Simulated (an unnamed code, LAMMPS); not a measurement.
# Glassy 58SiO2-12Al2O3-15Na2O-15K2O (mol %) (84 atoms): cost and accuracy of settings

Aim: see how far forces, energy, pressure and gap of glassy 58SiO2-12Al2O3-15Na2O-15K2O (mol %) (84 atoms) move when the settings change, and what each change costs. A setting counts as converged where the r.m.s. difference of forces stays under 1 % of the r.m.s. force.

Main program and level: unnamed code; Kohn-Sham DFT, PBE, PAW (set soft_2), plane waves.

## 1. The starting structure

The cell holds 84 atoms: 15 Si, 6 Al, 8 Na, 8 K and 47 O. Its edges and angles: a = 10.593 Å, b = 10.593 Å, c = 10.593 Å, α = 90.0°, β = 90.0°, γ = 90.0°. 84 atoms (15 Si, 6 Al, 8 Na, 8 K, 47 O) placed at random at 2.53 g/cm³, melted at 4000 K for 10 ps at fixed volume with the Morse and Coulomb pair potential with partial charges (Pedone, Malavasi, Menziani, Cormack and Segre, J. Phys. Chem. B 110, 11780 (2006)). Quenched from 4000 K to 300 K at 30 K/ps and fixed volume, held 10 ps at zero pressure.

Before any run, some limits are plain. The quench rate of 30 K/ps far exceeds what a furnace or splat quench reaches, so expect more defects and frozen-in strain than in a real sample. The starting topology of bonds comes from the classical model, and needn't be the one that DFT or experiment would give. Only the Γ point is sampled in the main run, in a cell whose shortest periodic width is 11 Å.

## 2. How the cell was made

A classical potential makes the cell, at a small fraction of what the same run would cost in DFT.

This step: classical MD, Morse and Coulomb pair potential with partial charges (Pedone, Malavasi, Menziani, Cormack and Segre, J. Phys. Chem. B 110, 11780 (2006)) (LAMMPS 22 Jul 2025 - Update 4).

The input, in.lmp:

```
# melt-quench of Si15Al6Na8K8O47
units metal
atom_style charge
boundary p p p
region box block 0 10.6376 0 10.6376 0 10.6376
create_box 5 box
mass 1 28.0850   # Si
mass 2 26.9815   # Al
mass 3 22.9898   # Na
mass 4 39.0983   # K
mass 5 15.9990   # O
create_atoms 1 random 15 304001 NULL overlap 1.5 maxtry 2000
create_atoms 2 random 6 304008 NULL overlap 1.5 maxtry 2000
create_atoms 3 random 8 304015 NULL overlap 1.5 maxtry 2000
create_atoms 4 random 8 304022 NULL overlap 1.5 maxtry 2000
create_atoms 5 random 47 304029 NULL overlap 1.5 maxtry 2000
pair_style hybrid/overlay pedone 5.5 coul/long 8.0
pair_coeff * * coul/long
pair_coeff 1 5 pedone 0.340554 2.006700 2.100000 1   # Si-O
pair_coeff 2 5 pedone 0.361581 1.900442 2.164818 0.9   # Al-O
pair_coeff 3 5 pedone 0.023363 1.763867 3.006315 5   # Na-O
pair_coeff 4 5 pedone 0.011612 2.062605 3.305308 5   # K-O
pair_coeff 5 5 pedone 0.042395 1.379316 3.618701 22   # O-O
set type 1 charge 2.4
set type 2 charge 1.8
set type 3 charge 0.6
set type 4 charge 0.6
set type 5 charge -1.2
kspace_style pppm 1.0e-4
neigh_modify delay 0 every 1 check yes
thermo_style custom step time temp pe press density
thermo_modify norm yes
timestep 0.002
thermo 100
# [... 15 lines left out ...]
fix md all nvt temp 4000 300 0.2
run 61667 post no
unfix md
thermo 1666
fix md all npt temp 300 300 0.2 iso 0 0 2
run 5000 post no
unfix md
write_dump all custom glass.dump id type xs ys zs modify sort id
```

On the command line:

```bash
lmp -in in.lmp -log none -nocite
```

Numbers of over 12 decimals in the logs are rounded to 6 here.

The log of the run:

```text
LAMMPS (22 Jul 2025 - Update 4)
Created orthogonal box = (0 0 0) to (10.6376 10.6376 10.6376)
Created 15 atoms
Created 6 atoms
Created 8 atoms
Created 8 atoms
Created 47 atoms
PPPM initialization ...
  G vector (1/distance) = 0.38464551
  grid = 12 12 12
  estimated relative force accuracy = 4.3505145e-05
   Step          Time           Temp          PotEng         Press         Density
         0   0              0             -1.9334332      593608.81      2.5269772
        94   0.188          0             -12.765862     -7623.3079      2.5269772
Minimization stats:
  Stopping criterion = energy tolerance
  Energy initial, next-to-last, final =
     -1.93343319973807  -12.7646971415046  -12.7658616305031
  Force two-norm initial, final = 246.30302 1.8351589
  Iterations, force evaluations = 94 123
   Step          Time           Temp          PotEng         Press         Density
[... 7 lines left out ...]
      2499   4.998          3641.4986     -12.273662      48762.816      2.5269772
      3332   6.664          3890.2517     -12.324527      33685.754      2.5269772
      4165   8.33           4180.7924     -12.323607      44488.048      2.5269772
      4998   9.996          3607.4578     -12.298767      74282.052      2.5269772
      5831   11.662         4010.0811     -12.26102       61936.52       2.5269772
[... 1 line left out ...]
   Step          Time           Temp          PotEng         Press         Density
[... 12 lines left out ...]
   Step          Time           Temp          PotEng         Press         Density
[... 1 line left out ...]
     68306   136.612        346.45691     -12.926186      8980.982       2.5978107
     69972   139.944        252.91019     -12.924452     -3314.4902      2.5833617
     71638   143.276        307.59357     -12.917287      8797.7457      2.5797588
     72667   145.334        297.37172     -12.924303     -5307.2123      2.5593409
```

## 3. Plane-wave single point

This run is the reference for what follows, at a cutoff of 420 eV.

The input, input.yaml:

```yaml
crystal:
  lattice:
    - [10.59257, 0.0, 0.0]
    - [0.0, 10.59257, 0.0]
    - [0.0, 0.0, 10.59257]
  atoms:
    - { symbol: Si, position: [0.54848, 0.73175, 0.8501] }
    - { symbol: Si, position: [0.56891, 0.03173, 0.79573] }
    - { symbol: Si, position: [0.31967, 0.41064, 0.56671] }
    - { symbol: Si, position: [0.34601, 0.90017, 0.48102] }
    - { symbol: Si, position: [0.11617, 0.89238, 0.91828] }
    - { symbol: Si, position: [0.69257, 0.18493, 0.33561] }
    - { symbol: Si, position: [0.398, 0.17529, 0.40648] }
    - { symbol: Si, position: [0.11234, 0.7832, 0.34757] }
    - { symbol: Si, position: [0.60526, 0.80651, 0.39693] }
    - { symbol: Si, position: [0.54326, 0.50346, 0.42236] }
    - { symbol: Si, position: [0.62195, 0.22769, 0.03827] }
    - { symbol: Si, position: [0.8123, 0.62017, 0.75381] }
    - { symbol: Si, position: [0.96676, 0.64975, 0.01795] }
    - { symbol: Si, position: [0.2869, 0.76395, 0.74438] }
    - { symbol: Si, position: [0.06479, 0.35987, 0.41798] }
    - { symbol: Al, position: [0.14717, 0.51111, 0.19504] }
    - { symbol: Al, position: [0.40256, 0.35612, 0.1993] }
    - { symbol: Al, position: [0.75555, 0.00576, 0.54842] }
    - { symbol: Al, position: [0.95647, 0.17022, 0.59753] }
    - { symbol: Al, position: [0.79984, 0.39264, 0.53589] }
    - { symbol: Al, position: [0.97912, 0.8526, 0.63832] }
    - { symbol: Na, position: [0.24115, 0.11484, 0.66194] }
    - { symbol: Na, position: [0.46119, 0.64623, 0.18366] }
    - { symbol: Na, position: [0.05622, 0.59326, 0.5779] }
    - { symbol: Na, position: [0.96724, 0.02071, 0.38721] }
    - { symbol: Na, position: [0.87291, 0.43707, 0.19164] }
    - { symbol: Na, position: [0.23162, 0.1814, 0.86356] }
    - { symbol: Na, position: [0.86864, 0.31154, 0.83327] }
    - { symbol: Na, position: [0.68281, 0.53404, 0.03468] }
    - { symbol: K, position: [0.43529, 0.89838, 0.08639] }
    - { symbol: K, position: [0.55419, 0.30683, 0.70287] }
    - { symbol: K, position: [0.07964, 0.42801, 0.80198] }
    - { symbol: K, position: [0.87715, 0.05557, 0.85173] }
    - { symbol: K, position: [0.31917, 0.51822, 0.92486] }
    - { symbol: K, position: [0.8569, 0.65345, 0.36866] }
    - { symbol: K, position: [0.10467, 0.14419, 0.19714] }
    - { symbol: K, position: [0.82902, 0.89437, 0.17247] }
    - { symbol: O, position: [0.29386, 0.87882, 0.62883] }
    - { symbol: O, position: [0.06279, 0.88598, 0.25314] }
    - { symbol: O, position: [0.32374, 0.04837, 0.44853] }
    - { symbol: O, position: [0.81399, 0.24846, 0.60278] }
    - { symbol: O, position: [0.66981, 0.02794, 0.68273] }
    - { symbol: O, position: [0.9408, 0.44019, 0.46634] }
    - { symbol: O, position: [0.02132, 0.79121, 0.98264] }
    - { symbol: O, position: [0.30674, 0.3936, 0.71222] }
    - { symbol: O, position: [0.72249, 0.33499, 0.00117] }
    - { symbol: O, position: [0.48862, 0.29058, 0.07062] }
    - { symbol: O, position: [0.89251, 0.72503, 0.67625] }
    - { symbol: O, position: [0.03216, 0.19933, 0.73082] }
    - { symbol: O, position: [0.18881, 0.6636, 0.71228] }
    - { symbol: O, position: [0.48833, 0.86051, 0.47761] }
    - { symbol: O, position: [0.04166, 0.21976, 0.45546] }
    - { symbol: O, position: [0.88804, 0.60475, 0.89031] }
    - { symbol: O, position: [0.51255, 0.66522, 0.97994] }
    - { symbol: O, position: [0.24925, 0.82456, 0.88497] }
    - { symbol: O, position: [0.43772, 0.08577, 0.7579] }
    - { symbol: O, position: [0.85931, 0.65504, 0.12455] }
    - { symbol: O, position: [0.76231, 0.3101, 0.34105] }
    - { symbol: O, position: [0.59186, 0.65083, 0.39258] }
    - { symbol: O, position: [0.2642, 0.80906, 0.38491] }
    - { symbol: O, position: [0.07289, 0.55478, 0.05246] }
    - { symbol: O, position: [0.17535, 0.41552, 0.50658] }
    - { symbol: O, position: [0.13278, 0.02075, 0.98159] }
    - { symbol: O, position: [0.72789, 0.84927, 0.47654] }
    - { symbol: O, position: [0.51965, 0.43378, 0.29249] }
    - { symbol: O, position: [0.08649, 0.38234, 0.27333] }
    - { symbol: O, position: [0.37988, 0.28063, 0.5132] }
    - { symbol: O, position: [0.67576, 0.6717, 0.79763] }
    - { symbol: O, position: [0.76348, 0.07834, 0.40691] }
    - { symbol: O, position: [0.34197, 0.22902, 0.27625] }
    - { symbol: O, position: [0.04444, 0.81276, 0.48627] }
    - { symbol: O, position: [0.54815, 0.16859, 0.39558] }
    - { symbol: O, position: [0.66631, 0.16742, 0.18455] }
    - { symbol: O, position: [0.4002, 0.51402, 0.49637] }
    - { symbol: O, position: [0.82097, 0.49178, 0.68386] }
    - { symbol: O, position: [0.59115, 0.8487, 0.25914] }
    - { symbol: O, position: [0.64366, 0.44373, 0.51353] }
    - { symbol: O, position: [0.30513, 0.47994, 0.16939] }
    - { symbol: O, position: [0.10035, 0.64269, 0.29516] }
    - { symbol: O, position: [0.06347, 0.90276, 0.77067] }
    - { symbol: O, position: [0.42692, 0.70248, 0.75691] }
    - { symbol: O, position: [0.914, 0.00483, 0.59803] }
    - { symbol: O, position: [0.56054, 0.89107, 0.85695] }
    - { symbol: O, position: [0.63462, 0.1265, 0.92119] }
kpoints:
  mp_grid: { grid: [1, 1, 1] }
hamiltonian:
  xc: pbe
scf:
  occupations: { method: fixed }
output:
  forces: true
  stress: true
  populations: true
  dos:
    method: { smearing: { sigma: 0.15 } }
    de: 0.1
    projected: { site_lists: { Al: [Al], K: [K], Na: [Na], O: [O], Si: [Si] } }
  eigenvalues: true
  write_density: true
  write_potential: true
  volumetric_format: npy
  elf: true
```

On the command line:

```bash
dft run input.yaml --threads 4 --pin off --max-ram 8192MiB --backend cpu --events-out ev --progress --plain --runs-dir out
```

The log of the run:

```text
Engine: dft, aarch64-unknown-linux-gnu
Pseudopotentials: kind: paw
Pseudopotential: Si, paw, valence charge 4, recommended cutoff 420 eV (normal), Si.paw
Pseudopotential: Al, paw, valence charge 3, recommended cutoff 420 eV (normal), Al.paw
Pseudopotential: Na, paw, valence charge 9, recommended cutoff 420 eV (normal), Na.paw
Pseudopotential: K, paw, valence charge 9, recommended cutoff 420 eV (normal), K.paw
Pseudopotential: O, paw, valence charge 6, recommended cutoff 420 eV (normal), O.paw
[... 5 lines on functional and potentials left out ...]
Crystal: 84 atoms, lattice volume = 1188.513 Å³
Basis set: ecut = 420 eV, 23127 PW (Γ), exchange–correlation on 144×144×144 points (8 copies of the dense FFT grid, shifted against one another)
Bands: 336, of which v1, the nominal top of the filled ones, is band 252 counted from 1 (251 counted from 0)
Symmetry: 1 space group operations
Space group: P1 (ITA 1), of the structure as read, at distance tolerance 1.1e-4 Å
k-points: 1
[... 11 lines on functional and potentials left out ...]
Initial density: superposition of atomic densities (neutral atoms: chi_scale 0, normalization atom), corrected by the library's trained network
Initial wavefunctions: pseudopotential atomic-orbital guess
Functional: x = pbe(κ = 0.804, μ = 0.219515), c = pbe(β = 0.066725)
SCF iter   1: F=—  HF=-63712.087110 eV  |F-HF|=—  |Δ(HF+E_count)|=         —  Δρ=2.03e-3  dr2=1.09e-1  ethr=1.77e-3  ⟨swp⟩=4.0  Hψ=1277  notcnv=0  defer=82
preconditioner: auto → Resta (q_TF=auto, 2.365 Å⁻¹)  ε∞=2.9  [insulator: Δε(μ)=2.677 eV  Ē_g=17.029 eV  n_scr=250 (ndim 8)  ℏωp=23.4 eV  f_vac=0.140  ε∞_Penn≈2.9]
SCF iter   2: F=—  HF=-63712.078243 eV  |F-HF|=—  |Δ(HF+E_count)|=   8.87e-3  Δρ=1.17e-3  dr2=3.12e-2  ethr=2.16e-5  ⟨swp⟩=2.0  Hψ=515  notcnv=0  defer=82
SCF iter   3: F=—  HF=-63712.077844 eV  |F-HF|=—  |Δ(HF+E_count)|=   3.99e-4  Δρ=7.13e-4  dr2=9.66e-3  ethr=6.18e-6  ⟨swp⟩=3.0  Hψ=442  notcnv=0  defer=82
SCF iter   4: F=—  HF=-63712.077262 eV  |F-HF|=—  |Δ(HF+E_count)|=   5.82e-4  Δρ=2.27e-4  dr2=8.64e-4  ethr=1.92e-6  ⟨swp⟩=3.0  Hψ=435  notcnv=0  defer=82
SCF iter   5: F=—  HF=-63712.077617 eV  |F-HF|=—  |Δ(HF+E_count)|=   3.55e-4  Δρ=1.69e-4  dr2=3.07e-4  ethr=1.71e-7  ⟨swp⟩=2.0  Hψ=468  notcnv=0  defer=82
SCF iter   6: F=—  HF=-63712.077666 eV  |F-HF|=—  |Δ(HF+E_count)|=   4.87e-5  Δρ=3.56e-5  dr2=2.22e-5  ethr=6.08e-8  ⟨swp⟩=2.0  Hψ=434  notcnv=0  defer=81
SCF iter   7: F=—  HF=-63712.079033 eV  |F-HF|=—  |Δ(HF+E_count)|=   1.37e-3  Δρ=1.97e-5  dr2=5.00e-6  ethr=4.41e-9  ⟨swp⟩=2.0  Hψ=589  notcnv=0  defer=78
SCF iter   8: F=—  HF=-63712.079038 eV  |F-HF|=—  |Δ(HF+E_count)|=   4.82e-6  Δρ=1.30e-5  dr2=1.81e-6  ethr=9.92e-10  ⟨swp⟩=2.0  Hψ=471  notcnv=0  defer=79
SCF iter   9: F=—  HF=-63712.079038 eV  |F-HF|=—  |Δ(HF+E_count)|=   5.62e-7  Δρ=2.99e-6  dr2=1.14e-7  ethr=3.60e-10  ⟨swp⟩=2.0  Hψ=440  notcnv=0  defer=80
SCF iter  10: F=-63712.079039 eV  HF=-63712.079039 eV  |F-HF|=4.99e-9  |Δ(HF+E_count)|=   1.50e-7  Δρ=1.84e-6  dr2=3.29e-8  ethr=1.98e-11  ⟨swp⟩=22.0  Hψ=3117  notcnv=0
SCF 1 converged in 10 iterations: F = -63712.079039 eV  dr2 = 3.29e-8
  greatest PAW one-centre occupation: 0.999 electrons in one spin orbital (limit 2), on the Na atom at site 24 (counted from 0), in its partial waves of l = 0
SCF converged after 10 iterations
Free energy (F): -63712.079039 eV
Harris-Foulkes:  -63712.079039 eV  (|F-HF|=4.99e-9)
Internal energy: -63712.079039 eV  (E = F + TS)
E sigma→0 (E₀):  -63712.079039 eV
Fermi energy:    4.095086 eV
--- Per-component energies (eV) ---
  E_band       = -3550.935671
  E_kinetic    = 12252.657063
  E_local      = -38787.583568  (includes V_loc(G=0)·N_el)
  E_nonlocal   = 3712.923680
  E_hartree    = 14357.086901
  E_xc         = -5993.987288
  E_vxc        = -7107.597891  (∫ρ·V_xc dr)
  E_paw        = -26328.871791  (= ΣΔE_a)
  E_vpaw       = -2335.621099  (= ΣTr[D̂ρ^β])
  E_aug_tail   = 0.119372  (compensation charges beyond the density's cutoff)
  E_ewald      = -22924.423408
  E_smearing   = -0.000000  (= −TS)
  E_closure    = 0.000000  (closes the sum)
  Σ components = -63712.079039   (vs F -63712.079039, Δ=0.00e0)
--- Forces (eV/Å), atoms counted from 1 ---
  atom   1  Si    -1.72525028     1.24513704    -0.17153660
  atom   2  Si    -0.16882320     0.13721957     1.09465757
  atom   3  Si    -1.72735062    -0.60280783    -0.57019164
  atom   4  Si    -1.86050143    -2.28890742     1.64657007
  atom   5  Si    -0.40978862    -2.33587867    -3.33490316
  atom   6  Si    -3.55385223     0.23114651    -1.94038763
  atom   7  Si     1.26123418     0.80964208    -0.51519417
  atom   8  Si     1.62597270     1.77216554     1.43135735
  atom   9  Si    -0.26421255    -0.48340270     1.31630952
  atom  10  Si    -1.22902022     1.85220998     0.89124398
  atom  11  Si     1.86756552     0.16185512     2.40518918
  atom  12  Si     1.19641137     2.53275794     1.12283977
  atom  13  Si    -3.15665183     3.23343632    -0.84135536
  atom  14  Si     0.35466790     2.33996938    -1.08245958
[...]
atom  83  O      0.43600363    -1.66956933     0.95108461
  atom  84  O     -0.68656107    -1.61266822    -1.14922138
  max |Σ_I F_I| component: 4.62e-5 eV/Å
--- Stress (GPa, compression-positive) ---
        6.671597      -0.809992       0.749865
       -0.809987       7.413952      -1.230684
        0.749865      -1.230686       4.932939
  P = ⅓ Tr σ = 6.3395 GPa (63.395 kbar)
--- Band table (eV) ---
  k-point 0: bands = ["-47.7316", "-47.3336", "-46.8596", "-46.7232", [... 320 levels ...], "13.4492", "13.4948", "13.5161", "13.5296", "13.5929", "13.6324", "13.6623", "13.6999", "13.7681", "13.8010", "13.8204", "13.8751"]
--- Löwdin populations: 84 sites ---
  site symbol       q [e]
     0     Si      2.3112
     1     Si      2.3651
     2     Si      2.3176
[...]
83      O      6.8391
  spilling = 0.009779 (of n_electrons = 504.000000)
```

It took 19 s on 4 threads of Arm Neoverse V1, shared host; peak memory 1.4 GiB.

Numbers from this run:

```yaml
free_energy: -63712.0790 eV
free_energy_per_atom: -758.4771 eV/atom
scf_cycles: 10
pressure: 6.339 GPa
r_m_s_force_component: 1.229 eV/Å
longest_force: 4.596 eV/Å
fermi_energy: 4.095 eV
spacing_of_highest_filled_and_lowest_empty_level: 2.608 eV
spilling_of_the_projection: 0.009779
```

The r.m.s. force component of 1.2 eV/Å and the pressure of 6.3 GPa set the scale for the differences below.

[end of part 1 of 4]

[Logs are printed without paths, hosts, clocks, repeated set-up lines and the standing remarks that a program may print on its own settings, such as how far it seeks lower states.]

[Hosts, paths, dates, database ids (printed as entryN), source tags and the programs' standing remarks are cut or masked in the printed files.]
